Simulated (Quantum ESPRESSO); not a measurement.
Entries from a set of simulations; values are calculated unless marked as measured.

## Collinear magnetic orders of CaMn2P2 with Quantum ESPRESSO

Symmetry: P-3m1, No. 164, trigonal system. The conventional cell has a = 3.795 Å, b = 3.795 Å, c = 6.782 Å, α = 90.00°, β = 90.00°, γ = 120.00°. Nearest to Ca lie 6 P at 2.91 Å. Nearest to Mn lie 4 P at 2.27 to 2.30 Å. Nearest to P lie 4 Mn at 2.27 to 2.30 Å and 3 Ca at 2.91 Å. Farther neighbours are not listed.

```
CELL_PARAMETERS angstrom
3.79455 0.00000 0.00000
-1.89728 3.28618 0.00000
0.00000 0.00000 6.78174
ATOMIC_POSITIONS crystal
Ca 0.00000 0.00000 0.00000
Mn 0.33333 0.66667 0.61665
Mn 0.66667 0.33333 0.38335
P 0.66667 0.33333 0.71801
P 0.33333 0.66667 0.28199
```

```
method                  : PBE; plane waves with GBRV 1.5 PBE potentials, no spin-orbit coupling (and 1 further level or step)
program                 : Quantum ESPRESSO 7.5
settings of one run     : GBRV 1.5 PBE, cutoff 544.23 eV, 8×8×4 k-mesh, 38 bands, Gaussian occupations, smearing width 0.27 eV, collinear spin, SCF threshold 1.00e-8, mesh matched on, starting moments 0 3.5 3.5 0 0 μB
cost                    : 3 runs, 6.6 min in all on 2 MPI ranks of AMD EPYC 7571, shared host (the runs of this entry)
notes                   : The run is spin-polarised, with a total moment of 3.92 μB a cell (absolute 4.46).
lowest state found      : antiferromagnetic (from antiferro +-)
largest site moment     : 2.38 μB
next state with moments : ferromagnetic, 19.1 meV a seeded atom higher
state without moments   : 198 meV a seeded atom higher
```

The smearing terms TS of the orders run from 60 to 66 meV a seeded atom, so the differences would change at a smaller width: an order with a larger TS is lowered more by the smearing. This is the lowest of 3 collinear or spinless starts, no proof of the ground state.

[Logs and program files are shortened in this print: banners, set-up blocks, solver, clock and traceback lines can be left out without a mark of their own.]

[Logs are printed without paths, hosts, clocks, repeated set-up lines and the standing remarks that a program may print on its own settings, such as how far it seeks lower states.]

[Hosts, paths, dates, database ids (printed as entryN), source tags and the programs' standing remarks are cut or masked in the printed files.]

[Where a cell is said to come from a database of computed structures, the database is the Materials Project.]
